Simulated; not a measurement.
# K_i (8-fold void) in KCl (Fm-3m), charge −1, part 2 of 2

Aim: the structure, spin and electronic states of K_i (8-fold void) in KCl (Fm-3m) with charge −1. The model is a cell of 54 host atoms with 1 K put in.

Plane-wave PAW DFT, PBEsol; relaxation and single points of a defect supercell at fixed charge in a uniform background.

So far: The structure; Relaxation, PBEsol.

## 3. Single point

Level of this step: plane-wave PAW DFT, PBEsol; single point of a charged defect supercell on the structure relaxed with PBEsol.

Defect states can disperse in a cell of this size, so the energy is taken again at a 2×2×2 shifted mesh, on the relaxed structure. This run also reports how far each state near the gap is spread.

The sampling is now a 2×2×2 shifted mesh.

The input, qm1.point/input.yaml:

```yaml
crystal:
  checkpoint: "../qm1.relax.run"
  host: checkpoint
total_charge: -1
basis:
  ecutwfc: 420
  xc_grid: 2
hamiltonian:
  xc: pbesol
kpoints:
  mp_grid: { grid: [2, 2, 2], shift: [0.5, 0.5, 0.5] }
scf:
  occupations: { method: fermi_dirac, width: 0.01 }
  max_iter: 60
output:
  forces: true
  eigenvalues: true
  charged_corrections:
    epsilon: 2.38
    static_epsilon: 5.25
    defect_position: [0.75, 0.083333, 0.75]
  eigenstates: { localisation: true }
  populations: true
  band_densities: [{ bands: [v1, v1] }, { bands: [c1, c1] }]
  write_density: true
  write_potential: true
  volumetric_format: npy
checkpoint:
  read: "../qm1.relax.run"
  write: "../qm1.point.run"
  compress: false
  write_wavefunctions: false
  write_every: 100000
```

Command:

```bash
$ dft run input.yaml --threads 4 --pin off --max-ram 14131MiB --backend cpu --events-out ev --progress --plain --runs-dir out
```

Numbers of over 12 decimals in the logs are rounded to 6 here.

Output:

```text
[...]
crystal.checkpoint: the structure is that of <dir>, a `relax` run, at its step 5: its result, under pbesol at a charge of -1 e; 55 atoms read, 0 with a starting moment; crystal.structure_sha256 for this input is
[...]
Crystal: 55 atoms, lattice volume = 1642.389 Å³
Basis set: ecut = 420 eV, 32143 PW (Γ), exchange–correlation on 180×180×180 points (8 copies of the dense FFT grid, shifted against one another)
Bands: 276, of which v1, the nominal top of the filled ones, is band 221 counted from 1 (220 counted from 0)
Symmetry: 1 space group operations
[...]
k-points: 4 of 8 (time reversal used)
[...]
SCF iter   6: F=-71186.898080 eV  HF=-71186.898079 eV  |F-HF|=9.50e-8  |Δ(HF+E_count)|=   8.80e-7  Δρ=1.84e-6  dr2=7.69e-8  ethr=2.26e-11  ⟨swp⟩=20.2  Hψ=9731  notcnv=0
SCF 1 converged in 6 iterations: F = -71186.898080 eV  dr2 = 7.69e-8
[...]
SCF converged after 6 iterations
Free energy (F): -71186.898080 eV
[...]
Internal energy: -71186.898080 eV  (E = F + TS)
E sigma→0 (E₀):  -71186.898080 eV
Fermi energy:    6.826593 eV
[...]
--- Forces (eV/Å), atoms counted from 1 ---
  atom   1  K     -0.00220796    -0.01978077    -0.00206760
  atom   2  Cl     0.00453858    -0.00290298     0.00441458
  [... 2 atoms left out ...]
  atom   5  K      0.00059375     0.00306536     0.00394406
  [... 7 atoms left out ...]
  atom  13  K      0.00697518    -0.02041771     0.00669883
  [... 10 atoms left out ...]
  atom  24  Cl     0.03830346    -0.02541563    -0.02473499
  [... 12 atoms left out ...]
  atom  37  K      0.00182263     0.00233878     0.00066618
  [... 2 atoms left out ...]
  atom  40  Cl    -0.02350971    -0.02485862     0.03671668
  atom  41  K     -0.00803878    -0.00717766    -0.00630348
  atom  42  Cl     0.02748793     0.02916200     0.02837913
  [... 4 atoms left out ...]
  atom  47  K      0.00255394     0.00024742     0.00303600
  [... 6 atoms left out ...]
  atom  54  Cl    -0.02286990     0.03851322    -0.02528176
  atom  55  K     -0.00761640    -0.00685608    -0.00844237
  max |Σ_I F_I| component: 1.24e-6 eV/Å
--- Charged-cell corrections in eV (Makov–Payne, q = -1.000 e, ε = 2.380 of the electrons, 5.250 with the ions) ---
[...]
E_corr1          = +0.740558  (monopole, q²α_M/2εL)
  F Makov-Payne    = n/a  (the rows are of the electrons' constant alone; dft place-levels tells what screens the charge)
[...]
--- Band table (eV) ---
[...]
[... further k-points left out ...]
--- Löwdin populations: 55 sites ---
  site symbol       q [e]
     0      K      8.2930
     1     Cl      7.7056
  [... 2 atoms left out ...]
     4      K      8.3182
  [... 7 atoms left out ...]
    12      K      8.2886
  [... 10 atoms left out ...]
    23     Cl      7.7050
  [... 12 atoms left out ...]
    36      K      8.3182
  [... 2 atoms left out ...]
    39     Cl      7.7050
    40      K      8.3223
    41     Cl      7.7050
  [... 4 atoms left out ...]
    46      K      8.3183
  [... 6 atoms left out ...]
    53     Cl      7.7050
    54      K      8.3252
  spilling = 0.003949 (of n_electrons = 442.000000)
--- Band densities, each state counted as filled ---
  window                                       electrons  max residual (eV)  cut levels
  bands: [v1, v1]                               2.000000             3.4e-9           0
  bands: [c1, c1]                               2.000000             2.4e-4           0
```

Wall time 2 min (4 threads of Arm Neoverse V2, shared host); peak memory 7.3 GiB.

In the SCF lines HF is the Harris–Foulkes energy and dr2 the Hartree energy of the density residual, in eV; the loop may stop once dr2 is under the threshold and the program's other checks hold. Hψ counts applications of the Hamiltonian.

Under PBEsol at a 2×2×2 shifted mesh the largest force component on this structure is 0.04 eV/Å.

From eigenstates.tsv, first k-point; energies on the run's zero. The participation number counts the atoms that a state is spread over, of 55; bands count from 0.

```tsv
spin	band	energy (eV)	occupation	participation	largest share on	share
both	215	0.926	2.00	18.0	Cl48	0.13
both	216	0.926	2.00	18.0	Cl38	0.13
both	217	0.990	2.00	18.7	Cl34	0.08
both	218	1.056	2.00	21.0	Cl48	0.09
both	219	1.056	2.00	21.0	Cl6	0.09
both	220	6.240	2.00	52.0	K47	0.03
both	221	7.322	0.00	47.0	K41	0.04
both	222	7.533	0.00	38.8	K55	0.07
both	223	7.535	0.00	39.1	K55	0.07
both	224	7.663	0.00	49.7	Cl34	0.04
both	225	7.721	0.00	31.4	K47	0.08
```

Under PBEsol at the first k-point of a 2×2×2 shifted mesh, the highest filled state is spread over 52 of 55 atoms, and the lowest empty one, 1.08 eV above it, is spread over 47 of 55 atoms.

Valence electrons by atom (Löwdin), nearest atoms first, with the excess over far atoms of the same element, which can also hold differences between inequivalent host sites (the log counts sites from 0):

```tsv
atom	distance from the centre (Å)	electrons	excess
K55	0.00	8.325	0.041
Cl54	2.82	7.705	0.000
Cl42	2.82	7.705	0.000
Cl40	2.82	7.705	0.000
Cl24	2.83	7.705	0.000
K5	3.16	8.318	0.034
K41	3.16	8.322	0.039
K37	3.16	8.318	0.034
```

Smooth density of the highest filled band in the ac plane at fractional y = 0.083, through the centre, with atoms of K within 0.45 Å of it.

Ten steps, logarithmic in the rise over the least value, from '0' (0.12 × 1e-3 Å⁻³) to '9' (7.59 × 1e-3 Å⁻³), each cell a mean:
```
2445444544102456666777766777766665410
3344211234433455433457788887653345543
5554213312455565423424678887642433456
6665422431356666643441466666653342356
7776653110256677765432454367544432356
7777765433356677777766666489974676667
7777776654456677777777888758984688877
7777766654224566777777788876553688877
5556555554101455556665567887654678876
5444322344422344422234456787642357777
7654203313455555312312456777642433677
7776522431355666532440356777753453367
7777654211355666654211356777776432356
7777766543455666666544456777777655556
6677766654445666666654456677777665556
5666666654224556666654224566666665433
2455444543101345555554201345555555310
2343211233322344322234432334321234432
5544213312445555312312455554312331344
5555412431245666532330256666531342135
5666542111245667664210256777654211134
5666655433355677776543456777776543345
5666665544445677777765456777777655445
4555555553234567777776545777777665323
```
Columns run along a (13.2 Å), rows up along c (13.2 Å). Atoms in or near the plane, at fractional coordinates: K at (0.75, 0.75).

Smooth density of the lowest empty band in the ac plane at fractional y = 0.083, through the centre, with atoms of K within 0.45 Å of it.

Values in units of 1e-3 Å⁻³, 13 rows by 16 columns, each cell a mean:
```
0.3 0.5 0.5 0.5 0.3 0.3 1.0 1.2 1.6 2.2 2.4 2.4 1.4 0.9 0.6 0.2
0.7 0.4 0.3 0.3 0.3 0.6 0.9 0.7 0.5 0.9 2.7 2.5 0.9 0.5 0.6 0.8
1.6 1.1 0.5 0.3 0.3 0.8 1.2 1.1 0.7 0.6 0.7 2.1 2.0 0.4 0.5 1.2
2.2 2.0 1.3 0.7 0.4 0.8 1.2 1.5 1.5 1.8 1.9 2.2 4.2 1.1 2.6 2.3
1.1 1.3 1.2 0.9 0.2 0.3 0.7 0.8 0.8 0.8 1.6 2.1 0.8 1.2 3.2 2.2
1.3 0.6 0.3 0.4 0.5 0.4 0.4 0.3 0.2 0.3 0.8 1.7 1.0 0.3 1.0 2.2
2.6 1.9 0.7 0.4 0.6 1.1 0.9 0.5 0.3 0.2 0.9 1.5 1.2 0.7 0.6 1.5
2.3 2.7 2.1 1.0 0.8 1.4 1.5 1.0 0.6 0.4 0.8 1.3 1.3 1.1 0.8 1.2
1.1 1.8 1.8 1.4 0.4 0.6 1.4 1.3 0.8 0.3 0.3 0.8 0.9 0.8 0.5 0.3
0.5 0.7 0.4 0.5 0.6 0.5 0.8 0.5 0.5 0.5 0.3 0.4 0.3 0.2 0.3 0.3
1.1 0.9 0.5 0.4 0.6 1.6 1.7 0.6 0.4 0.4 1.1 1.0 0.5 0.4 0.3 0.6
1.2 1.5 1.1 0.5 0.7 1.8 2.6 2.1 0.8 0.4 1.4 1.8 1.2 0.5 0.3 0.6
0.9 1.3 1.3 0.9 0.5 1.1 2.2 2.6 2.2 0.9 1.1 2.1 1.9 1.1 0.4 0.3
```
Columns run along a (13.2 Å), rows up along c (13.2 Å). Atoms in or near the plane, at fractional coordinates: K at (0.75, 0.75).

Electrostatic potential energy in the ac plane at fractional y = 0.083, through the centre, with atoms of K within 0.45 Å of it. With pseudopotentials it is smooth inside the atoms' cores, unlike the true potential.

Ten even steps from '0' (-5.4 eV) to '9' (7.6 eV), each cell a mean:
```
1589999975101579999987644678999997510
3578988888633578888898876678998888753
7788874478887788875478887678887557887
9999985247999999986457876434687545899
9999999778999999999878874000037878899
9999999988999999999999874000001688999
8999999877678999999888876300000367888
6789999874225789999876666652000367766
3578999975100478999875335677666777754
4457888888632468988887544678888888875
7677875578887778876578876788987568998
9888986447999999986447898889997435899
9999999778999999999877999999999866899
9999999988999999999998899999999998899
8999999877778999999987778899999987778
6899999864225789999875324689999986434
2689999975100479999986200368999987410
2578988887532468988888642368998888752
6788864478877778875468887678886357887
9899985247999889987447999889997325899
9999999778999999999877899999999877899
9999999988999999999887889999999998899
8999999877778999999876567899999987777
6799999864235789999875334689999986423
```
Columns run along a (13.2 Å; values clipped at the 3rd and 97th percentile), rows up along c (13.2 Å). Atoms in or near the plane, at fractional coordinates: K at (0.75, 0.75).

From the caveats of place-levels on the PBEsol run of this state at a 2×2×2 shifted mesh, each cut to its opening words:

- charge −1: how wide its charge is, is not read beside other atoms or cores, and a band state would take no correction
- charge −1: a band-filling correction moves a carrier to the host's band edge, which changes its energy by -0.488 eV
- charge −1: its alignment with the host at atomic sites is doubtful: the mean over the far sites moves by -0.0816 eV from their farther parts to their nearer, more than [...]
- charge −1: its displacements don't fall off away from the defect: farther atoms stand 0.041 Å off the host's places

## 4. Summary of results

```json
{
  "charge": "−1",
  "total moment": "none, the run has no spin polarisation",
  "energy gained in the first finished relaxation of this state as set up": "1.48 eV, from the start as set up",
  "largest displacement from the places given at the start": "0.46 Å",
  "neighbours of K55": "Cl 2.82, Cl 2.82, Cl 2.82, Cl 2.83, K 3.16, K 3.16, K 3.16, K 3.17 Å",
  "highest filled state at the first k-point": "spread over 52 of 55 atoms",
  "lowest empty state at the first k-point": "1.08 eV above it, spread over 47 of 55 atoms"
}
```

**Reading.** At charge −1 the cell relaxes by 1.48 eV from its start (a figure that depends in part on that start) in its first finished relaxation; after the last one (PBEsol) atoms stand up to 0.46 Å from the places given at the start; at the first k-point the highest filled state is spread over 52 of 55 atoms and the lowest empty one lies 1.08 eV above it. place-levels (PBEsol) holds charge −1 at 0 μB, and puts (0/−1) at 5.15 eV (with band filling) above the valence top, with a gap of 5.10 eV. The energy fell by 1.484 eV from the randomly displaced start; against the sites as typed, K47 ends farthest off, by 0.46 Å, once the mean shift is taken out. Against a neutral run at the same places, place-levels reads the difference in charge as wide (3.60 Å where it is widest against the cell, wide from 1.87 Å); the carrier so read can be that of either run. Under PBEsol at a 2×2×2 shifted mesh, the place-levels run that reads this state adds a band-filling term of -0.49 eV, which it does where it finds carriers beyond a band edge of the host. Limits: PBEsol makes the gap too small and tends to spread out bound carriers.

[Logs are printed without paths, hosts, clocks, repeated set-up lines and the standing remarks that a program may print on its own settings, such as how far it seeks lower states.]

[Hosts, paths, dates, database ids (printed as entryN), source tags and the programs' standing remarks are cut or masked in the printed files.]

[A defect's name tells the site on which it was built; relaxed atoms can leave that site.]

[For some hosts the program warned that the k-mesh of the response run may be too coarse for force constants and the static dielectric constant; such warnings are not shown here.]
